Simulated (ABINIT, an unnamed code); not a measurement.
# Excitons of CdSe (F-43m) on ever denser meshes, part 2 of 3

Wanted: excitons and ε₂ of CdSe (F-43m), with cost.

ABINIT 10.8.3 and the unnamed code; PBE and many-body steps on it, plane waves. Known limits of the many-body steps: not at the basis limit; mesh may overstate the screening; no spin-orbit coupling; coarse k mesh; bindings not settled in the k mesh.

So far. Step 5 (Excitons): The lowest state lies at 1.110 eV, 0.049 eV under the direct gap. Step 6 (Triplet (no exchange term)): The lowest triplet lies at 1.095 eV; without spin-orbit coupling triplets are dark, so no spectrum is read.

**7. Beyond Tamm-Dancoff**

Level of this step: Bethe-Salpeter equation on PBE with a scissors shift, plane waves, norm-conserving pseudopotentials (ABINIT).

File run.abi:

```
acell 3*1.0 Angstrom
rprim 
  -0.000000000000 3.070271198600 3.070271198600
  3.070271198600 -0.000000000000 3.070271198600
  3.070271198600 3.070271198600 0.000000000000
ntypat 2
znucl 48 34
natom 2
typat 1 2
xred 
  0.000000000000 0.000000000000 0.000000000000
  0.750000000000 0.750000000000 0.750000000000
pp_dirpath "pseudos"
pseudos "Cd.upf, Se.upf"
ecut 48
ngkpt 4 4 4
nshiftk 1
shiftk 0 0 0
kptopt 1
chksymbreak 0
istwfk *1
occopt 1
irdwfk 1
optdriver 99
bs_calctype 1
mbpt_sciss 0.612 eV
bs_loband 20
nband 24
bs_exchange_term 1
bs_coulomb_term 11
bs_coupling 1
bs_algorithm 1
bs_freq_mesh 0 5 0.05 eV
zcut 0.15 eV
ecuteps 4
ecutwfn 24
inclvkb 2
irdscr 1
indata_prefix "in"
outdata_prefix "out"
tmpdata_prefix "tmp"
```

Launch:

```
> OMP_NUM_THREADS=1 mpirun -n 8 abinit run.abi > log
```

Numbers of over 12 decimals in the logs are rounded to 6 here.

The log of the run:

```text
.Version 10.8.3 of ABINIT. v10.8.2 released Aug 2026.

 Symmetries : space group F-4 3 m (#216); Bravais cF (face-center cubic)
[... echo of the input left out ...]
== DATASET  1 ==================================================================
-   mpi_nproc: 8, omp_nthreads: 1 (-1 if OMP is not activated)

--- !DatasetInfo
iteration_state: {dtset: 1, }
dimensions: {natom: 2, nkpt: 8, mband: 24, nsppol: 1, nspinor: 1, nspden: 1, mpw: 2209, }
cutoff_energies: {ecut:  24.0, pawecutdg:  -1.0, }
electrons: {nelect:   4.40000000E+01, charge:   0.00000000E+00, occopt:   1.00000000E+00, tsmear:   1.00000000E-02, }

 Exciton: Calculation of dielectric properties by solving the Bethe-Salpeter equation
 in frequency domain and reciprocal space on a transitions basis set.
 Based on a program developed by L. Reining, V. Olevano, F. Sottile,
 S. Albrecht, and G. Onida. Incorporated in ABINIT by M. Giantomassi.

.Using double precision arithmetic ; gwpc =  8

[... cell and pseudopotentials left out ...]
--------------------------------------------------------------------------------

 ==== K-mesh for the wavefunctions ====
 Number of points in the irreducible wedge :     8
[... list of points left out ...]
 Together with 24 symmetry operations and time-reversal symmetry
 yields    64 points in the full Brillouin Zone.

 ==== Q-mesh for the screening function ====
 Number of points in the irreducible wedge :     8
[... list of points left out ...]
 Together with 24 symmetry operations and time-reversal symmetry
 yields    64 points in the full Brillouin Zone.

 vcoul_init : cutoff-mode = AUXILIARY_FUNCTION
 q-points for optical limit:   1
     1)      0.000010    0.000020    0.000030
 setmesh: FFT mesh size selected  =    25x   25x   25
[...]
q = (  1.066265  0.000000  0.000000) [r.l.u.]
 q = (  0.000000  1.066265  0.000000) [r.l.u.]
 q = (  0.000000  0.000000  1.066265) [r.l.u.]
 q = ( -0.000000  0.923412  0.923412) [r.l.u.]
 q = (  0.923412  0.000000  0.923412) [r.l.u.]
 q = (  0.923412  0.923412  0.000000) [r.l.u.]
 Number of electrons calculated from density =   43.7500; Expected =   44.0000
 average of density, n =  0.112001
 r_s =    1.2870
 omega_plasma =   32.2824 [eV]

. Writing resonant excitonic Hamiltonian on file out_BSR; file size=   0.00 [Gb].
. Writing coupling excitonic Hamiltonian on file out_BSC; file size=   0.00 [Gb].
. Direct diagonalization of the full excitonic Hamiltonian, Matrix size= 768
. Using LAPACK sequential version to solve FHv = ev with H positive definite.
 First excitonic eigenvalue:    1.11 [eV].
 Last  excitonic eigenvalue:   11.26 [eV].

 GW  direct gap       1.16  0.00 [eV]
 EXC direct gap       1.11  0.00 [eV]
 EXC binding energy   0.05  0.00 [eV]

 Excitonic eigenvalues up to the GW energy gap [eV]
385 (  1.11  0.00)
386 (  1.11  0.00)
387 (  1.11  0.00)

 Macroscopic dielectric function:
 omega [eV] <KS_RPA_nlf>  <GW_RPA_nlf>  <BSE>
   0.0000  50.2437   0.0000  27.7693   0.0000  29.8805   0.0000
   0.0500  50.4867   2.0429  27.8069   0.2417  29.9258   0.2927
   0.1000  51.2229   4.2541  27.9204   0.4885  30.0624   0.5921
[...]
0.4000  62.5434  41.0440  30.4340   2.4384  33.1119   3.0179
   0.4500  58.2681  57.7167  31.2407   2.9340  34.0996   3.6558

 Writing KS-RPA macroscopic dielectric function without local fields to file: out_RPA_NLF_MDF
 Writing GW-RPA macroscopic dielectric function without local fields to file: out_GW_NLF_MDF
 Writing EXC Macroscopic dielectric function to file: out_EXC_MDF

== END DATASET(S) ==============================================================
================================================================================

 -outvars: echo values of variables after computation  --------
           etotal      0.0000000000E+00
            nband          24
             nkpt           8
          spgroup         216
 [... the other variables as echoed above ...]

 Calculation completed.
```

Hardware: 8 MPI ranks of Intel Xeon Platinum 8488C (Sapphire Rapids), shared host.

This step gave:

```
direct gap of the transition levels              : 1.159 eV
transitions in the window                        : 384
lowest state                                     : 1.11 eV
binding of the lowest state below the direct gap : 0.04900 eV
Coulomb term of one mesh cell                    : 0.05197 eV
```

The binding is 0.94 times the screened Coulomb term of one mesh cell (0.05 eV), so it is not shown settled.

The lowest state lies at 1.110 eV, 0.049 eV under the direct gap.

Mean over the three Cartesian directions of q; broadening 0.15 eV; transition window only. Limits: finite bands, cutoff and mesh; no spin-orbit coupling; exciton not shown settled in the k mesh. ε₂ against photon energy; read off at these points:

| photon energy (eV) | BSE | no electron-hole interaction | Kohn-Sham, no shift |
| --- | --- | --- | --- |
| 0.00 | 0 | 0 | 0 |
| 0.20 | 1.24 | 1.02 | 10.1 |
| 0.40 | 3.02 | 2.44 | 41.0 |
| 0.55 | 5.38 | 4.24 | 83.0 |
| 0.60 | 6.57 | 5.12 | 73.9 |
| 0.80 | 16.7 | 12.1 | 21.1 |
| 1.00 | 58.5 | 39.4 | 7.78 |
| 1.10 | 89.6 | 72.9 | 5.34 |
| 1.15 | 83.9 | 84.0 | 4.54 |
| 1.20 | 66.0 | 78.5 | 3.90 |
| 1.40 | 18.9 | 23.5 | 2.43 |
| 1.60 | 7.72 | 8.76 | 1.82 |
| 1.80 | 4.19 | 4.48 | 1.67 |
| 2.00 | 2.78 | 2.82 | 1.94 |
| 2.20 | 2.21 | 2.11 | 3.02 |
| 2.40 | 2.18 | 1.88 | 7.07 |
| 2.60 | 2.83 | 2.08 | 20.7 |
| 2.65 | 3.19 | 2.22 | 20.8 |
| 2.80 | 5.42 | 3.05 | 10.9 |
| 3.00 | 16.7 | 6.74 | 10.6 |
| 3.10 | 23.4 | 12.1 | 10.8 |
| 3.20 | 16.5 | 20.2 | 6.74 |
| 3.25 | 12.4 | 21.3 | 5.17 |
| 3.40 | 6.69 | 11.6 | 2.83 |
| 3.60 | 8.06 | 10.4 | 1.96 |
| 3.80 | 4.21 | 7.26 | 2.01 |
| 4.00 | 2.13 | 3.00 | 3.21 |
| 4.20 | 1.73 | 2.03 | 7.20 |
| 4.40 | 2.10 | 2.03 | 11.1 |
| 4.60 | 4.24 | 3.11 | 7.27 |
| 4.80 | 7.44 | 7.00 | 12.1 |
| 5.00 | 8.68 | 11.0 | 19.4 |

**8. Dielectric constant by perturbation theory**

This step: unnamed code; DFT, PBE, linear response to an electric field, plane waves, PAW.

ε∞ sets how strongly the crystal screens. Perturbation theory gives it with local fields and without a sum over empty bands.

File input.yaml:

```yaml
crystal:
  lattice:
    - [0.0, 3.0702711986, 3.0702711986]
    - [3.0702711986, 0.0, 3.0702711986]
    - [3.0702711986, 3.0702711986, 0.0]
  atoms:
    - { symbol: Cd, position: [0.0, 0.0, 0.0] }
    - { symbol: Se, position: [0.75, 0.75, 0.75] }
kpoints:
  mp_grid: { grid: [6, 6, 6] }
hamiltonian:
  xc: pbe
scf:
  occupations: { method: fixed }
dielectric: {}
```

Launch:

```
> dft run input.yaml --threads 8 --pin off --max-ram 18432MiB --backend cpu --events-out ev --progress --plain --runs-dir out
```

The log of the run:

```text
Engine: dft, x86_64-unknown-linux-gnu
Pseudopotentials: kind: paw
Pseudopotential: Cd, paw, valence charge 20, recommended cutoff 420 eV (normal), Cd.paw
Pseudopotential: Se, paw, valence charge 16, recommended cutoff 420 eV (normal), Se.paw
Functional definition: PBE
  parameter kappa = 0.804
  parameter beta = 0.066725
  exchange = pbe_x(kappa = kappa, mu = beta*pi^2/3)
  correlation = pbe_c(beta = beta)
[...]
site 0:
         2.27921   -0.00000   -0.00000
         0.00000    2.27921    0.00000
         0.00000    0.00000    2.27921
    site 1:
        -2.27921    0.00000    0.00000
        -0.00000   -2.27921   -0.00000
        -0.00000   -0.00000   -2.27921
  Z* charge neutrality: 1.706e-3 e pre-enforcement
  solved inside a basis spanned on kpoints, on 8×8×8 k-points transformed towards the longest dipole: ε∞ is read to err by 2.3e-2, Z* by 2.2e-2 e (field_mesh: kpoints solves on kpoints); Z* is corrected for what the basis lacks
[key lines of the parts left out:]
SCF converged after 8 iterations
Free energy (F): -13724.786123 eV
Fermi energy:    7.074213 eV
```

Run time: 5.9 s. Hardware: 8 threads; peak memory 0.65 GiB.

The field response gives a mean ε∞ of 7.91, which the model screening below takes as its input.

**9. Model screening**

This step: ABINIT 10.8.3; Bethe-Salpeter equation on PBE with a scissors shift, plane waves, norm-conserving pseudopotentials.

Edit run.abi of step 7 so:

```diff
@@ -29,6 +29,6 @@
 bs_exchange_term 1
-bs_coulomb_term 11
-bs_coupling 1
-bs_algorithm 1
-bs_freq_mesh 0 5 0.05 eV
+bs_coulomb_term 21
+bs_coupling 0
+bs_algorithm 2
+bs_freq_mesh 0 7 0.05 eV
 zcut 0.15 eV
@@ -37,3 +37,6 @@
 inclvkb 2
-irdscr 1
+mdf_epsinf 7.91
+irdden 1
+bs_haydock_niter 300
+bs_haydock_tol -0.02 0
 indata_prefix "in"
```

Launch:

```
> OMP_NUM_THREADS=1 mpirun -n 8 abinit run.abi > log
```

The log of the run:

```text
.Version 10.8.3 of ABINIT. v10.8.2 released Aug 2026.

 Symmetries : space group F-4 3 m (#216); Bravais cF (face-center cubic)
[... echo of the input left out ...]
== DATASET  1 ==================================================================
-   mpi_nproc: 8, omp_nthreads: 1 (-1 if OMP is not activated)

--- !DatasetInfo
iteration_state: {dtset: 1, }
dimensions: {natom: 2, nkpt: 8, mband: 24, nsppol: 1, nspinor: 1, nspden: 1, mpw: 2209, }
cutoff_energies: {ecut:  24.0, pawecutdg:  -1.0, }
[...]
0.0500  50.4867   2.0429  27.8069   0.2417  37.2490   0.6421
   0.1000  51.2229   4.2541  27.9204   0.4885  37.5324   1.3093
[...]
0.4000  62.5434  41.0440  30.4340   2.4384  44.1800   8.0032
   0.4500  58.2681  57.7167  31.2407   2.9340  46.4255  10.3017

== END DATASET(S) ==============================================================
================================================================================

 -outvars: echo values of variables after computation  --------
           etotal      0.0000000000E+00
            nband          24
             nkpt           8
          spgroup         216
 [... the other variables as echoed above ...]

 Calculation completed.
```

On 8 MPI ranks.

Numbers from this step:

| Property | Result |
| --- | --- |
| direct gap of the transition levels | 1.159 eV |
| transitions in the window | 384 |
| Coulomb term of one mesh cell | 0.3340 eV |

Mean over the three Cartesian directions of q; broadening 0.15 eV; transition window only. Limits: finite bands, cutoff and mesh; no spin-orbit coupling; exciton not shown settled in the k mesh. Table of ε₂ by photon energy; read off at these points:

```
photon energy (eV)   BSE  no electron-hole interaction  Kohn-Sham, no shift
              0.00     0                             0                    0
              0.20  2.83                          1.02                 10.1
              0.40  8.01                          2.44                 41.0
              0.55  17.8                          4.24                 83.0
              0.60  24.1                          5.12                 73.9
              0.80  82.1                          12.1                 21.1
              0.85  87.4                          15.7                 15.9
              1.00  40.8                          39.4                 7.78
              1.15  16.4                          84.0                 4.54
              1.20  12.8                          78.5                 3.90
              1.40  5.79                          23.5                 2.43
              1.60  3.36                          8.76                 1.82
              1.80  2.35                          4.48                 1.67
              2.00  1.99                          2.82                 1.94
              2.20  2.09                          2.11                 3.02
              2.40  2.94                          1.88                 7.07
              2.60  6.12                          2.08                 20.7
              2.80  19.3                          3.05                 10.9
              2.85  22.9                          3.56                 9.40
              3.00  14.2                          6.74                 10.6
              3.20  7.77                          20.2                 6.74
              3.25  8.35                          21.3                 5.17
              3.40  8.93                          11.6                 2.83
              3.60  3.49                          10.4                 1.96
              3.80  2.04                          7.26                 2.01
              4.00  1.83                          3.00                 3.21
              4.20  2.48                          2.03                 7.20
              4.40  5.54                          2.03                 11.1
              4.60  8.62                          3.11                 7.27
              4.80  7.72                          7.00                 12.1
              4.95  6.49                          9.88                 21.2
              5.00  7.33                          11.0                 19.4
              5.20  17.2                          7.40                 10.9
              5.25  17.2                          7.25                 9.68
              5.40  10.0                          11.4                 6.13
              5.60  6.41                          20.1                 4.12
              5.80  4.42                          11.2                 2.43
              6.00  2.84                          6.28                 2.07
              6.20  2.05                          4.30                 2.14
              6.40  1.66                          2.49                 2.98
              6.60  2.33                          2.12                 3.54
              6.80  2.57                          2.10                 3.35
```

**10. Empty states on the mesh, 6×6×6 mesh, 36 bands**

This step: DFT, PBE, plane waves, norm-conserving pseudopotentials.

File run.abi:

```
acell 3*1.0 Angstrom
rprim 
  -0.000000000000 3.070271198600 3.070271198600
  3.070271198600 -0.000000000000 3.070271198600
  3.070271198600 3.070271198600 0.000000000000
ntypat 2
znucl 48 34
natom 2
typat 1 2
xred 
  0.000000000000 0.000000000000 0.000000000000
  0.750000000000 0.750000000000 0.750000000000
pp_dirpath "pseudos"
pseudos "Cd.upf, Se.upf"
ecut 48
ngkpt 6 6 6
nshiftk 1
shiftk 0.11 0.21 0.31
kptopt 3
chksymbreak 0
iscf -2
irdden 1
istwfk *1
nband 36
nbdbuf 4
tolwfr 1e-09
nstep 60
prtvol 0
indata_prefix "in"
outdata_prefix "out"
tmpdata_prefix "tmp"
```

The log of the run:

```text
.Version 10.8.3 of ABINIT. v10.8.2 released Aug 2026.

 Symmetries : space group F-4 3 m (#216); Bravais cF (face-center cubic)
[... echo of the input left out ...]
== DATASET  1 ==================================================================
-   mpi_nproc: 8, omp_nthreads: 1 (-1 if OMP is not activated)

--- !DatasetInfo
iteration_state: {dtset: 1, }
dimensions: {natom: 2, nkpt: 216, mband: 36, nsppol: 1, nspinor: 1, nspden: 1, mpw: 6222, }
cutoff_energies: {ecut:  48.0, pawecutdg:  -1.0, }
[...]
-0.12138   -0.10897   -0.10892    0.15623    0.16545    0.16609    0.19704    0.38268
   0.38624    0.38688    0.52680    0.56150    0.57130    0.60875    0.61014    0.62036
   0.69586    0.98487    0.98920    0.99962
 prteigrs : prtvol=0 or 1, do not print more k-points.

== END DATASET(S) ==============================================================
================================================================================

 -outvars: echo values of variables after computation  --------
            nband          36
             nkpt         216
          spgroup         216
 [... the other variables as echoed above ...]

 Calculation completed.
```

Hardware: 8 MPI ranks.

Numbers from this step:

```yaml
gap: 0.8422 eV
k_of_the_valence_top: 0.0183, 0.035, 0.0517
k_of_the_conduction_bottom: 0.0183, 0.035, 0.0517
least_direct_gap: 0.8422 eV
k_points_computed: 216
lowest_point_of_the_top_converged_band_above_the_valence_top: 12.36 eV
```

On this mesh the gap is 0.842 eV.

**11. Denser, shifted k mesh (6×6×6)**

This step: Bethe-Salpeter equation on PBE with a scissors shift, plane waves, norm-conserving pseudopotentials.

Edit run.abi of step 10 so:

```diff
@@ -20,10 +20,23 @@
 chksymbreak 0
-iscf -2
+istwfk *1
+occopt 1
+irdwfk 1
+optdriver 99
+bs_calctype 1
+mbpt_sciss 0.612 eV
+bs_loband 20
+nband 24
+bs_exchange_term 1
+bs_coulomb_term 21
+bs_coupling 0
+bs_algorithm 2
+bs_freq_mesh 0 7 0.05 eV
+zcut 0.15 eV
+ecuteps 3
+ecutwfn 24
+inclvkb 2
+mdf_epsinf 7.91
 irdden 1
-istwfk *1
-nband 36
-nbdbuf 4
-tolwfr 1e-09
-nstep 60
-prtvol 0
+bs_haydock_niter 300
+bs_haydock_tol -0.02 0
 indata_prefix "in"
```

The log of the run:

```text
.Version 10.8.3 of ABINIT. v10.8.2 released Aug 2026.

 Symmetries : space group F-4 3 m (#216); Bravais cF (face-center cubic)
[... echo of the input left out ...]
== DATASET  1 ==================================================================
-   mpi_nproc: 8, omp_nthreads: 1 (-1 if OMP is not activated)

--- !DatasetInfo
iteration_state: {dtset: 1, }
dimensions: {natom: 2, nkpt: 216, mband: 24, nsppol: 1, nspinor: 1, nspden: 1, mpw: 2210, }
cutoff_energies: {ecut:  24.0, pawecutdg:  -1.0, }
[...]
0.0500   8.2075   0.0456   6.6660   0.0119   7.5537   0.0204
   0.1000   8.2281   0.0927   6.6718   0.0240   7.5635   0.0412
[...]
0.4000   8.6992   0.5325   6.7937   0.1063   7.7738   0.1914
   0.4500   8.8549   0.6738   6.8304   0.1233   7.8388   0.2255

== END DATASET(S) ==============================================================
================================================================================

 -outvars: echo values of variables after computation  --------
           etotal      0.0000000000E+00
            nband          24
             nkpt         216
          spgroup         216
 [... the other variables as echoed above ...]

 Calculation completed.
```

Hardware: 8 MPI ranks.

This step gave:

```yaml
direct_gap_of_the_transition_levels: 1.454 eV
transitions_in_the_window: 1296
coulomb_term_of_one_mesh_cell: 0.2227 eV
```

The ε₂ has structure finer than the step of the table below, so its rows give means over 0.25 eV, whole bins alone (the curve runs from 0 to 6.95 eV). Peaks (eV: height): BSE 1.250: 5.85, 2.700: 5.41, 3.400: 9.48, 4.400: 6.60, 5.450: 8.75; no electron-hole interaction 1.450: 5.15, 2.950: 4.32, 3.700: 7.63, 5.000: 6.75, 5.750: 10.4; Kohn-Sham, no shift 0.850: 5.13, 2.300: 4.29, 3.100: 7.60, 4.350: 6.75, 5.150: 10.5.

Mean over the three Cartesian directions of q; broadening 0.15 eV; transition window only. Limits: finite bands, cutoff and mesh; no spin-orbit coupling; exciton not shown settled in the k mesh. The ε₂ by photon energy; means over each step:

```csv
photon energy (eV),BSE,no electron-hole interaction,"Kohn-Sham, no shift"
0.25,0.105,0.0600,0.258
0.50,0.258,0.137,0.891
0.75,0.600,0.270,3.50
1.00,1.97,0.602,3.13
1.25,4.89,2.05,1.26
1.50,2.37,4.25,1.25
1.75,1.36,1.82,2.74
2.00,2.40,1.10,3.23
2.25,4.14,2.02,4.01
2.50,4.69,3.17,3.39
2.75,4.95,3.63,4.11
3.00,4.30,3.93,7.11
3.25,7.86,3.31,5.99
3.50,8.24,5.94,4.54
3.75,5.13,7.09,5.27
4.00,5.46,4.75,6.20
4.25,6.16,4.93,6.49
4.50,6.39,5.77,6.12
4.75,5.97,6.39,5.32
5.00,4.90,6.55,8.20
5.25,6.55,5.41,9.44
5.50,8.35,6.43,7.12
5.75,6.06,9.83,6.16
6.00,5.04,7.94,5.91
6.25,4.73,6.46,5.25
6.50,4.40,6.09,5.02
6.75,3.95,5.57,5.15
```

(Continued in part 3 of 3.)

[Paths, hosts, dates, memory and timing lines, banners, echoed tables and standing remarks are left out of the program output.]

[Logs are printed without paths, hosts, clocks, repeated set-up lines and the standing remarks that a program may print on its own settings, such as how far it seeks lower states.]

[Runs of the session that timed out or met a known fault of the program may be left out.]

[Hosts, paths, dates, database ids (printed as entryN), source tags and the programs' standing remarks are cut or masked in the printed files.]

[G0W0 gaps are taken among the corrected bands and points alone; a level outside them can change the order at an edge.]

[Where the unnamed code stands beside ABINIT at settings called matched, ABINIT's density can come from a denser mesh and the files from another edition; pairs whose starting gaps differed by over 0.03 eV were left out, so agreement reads better than it is.]
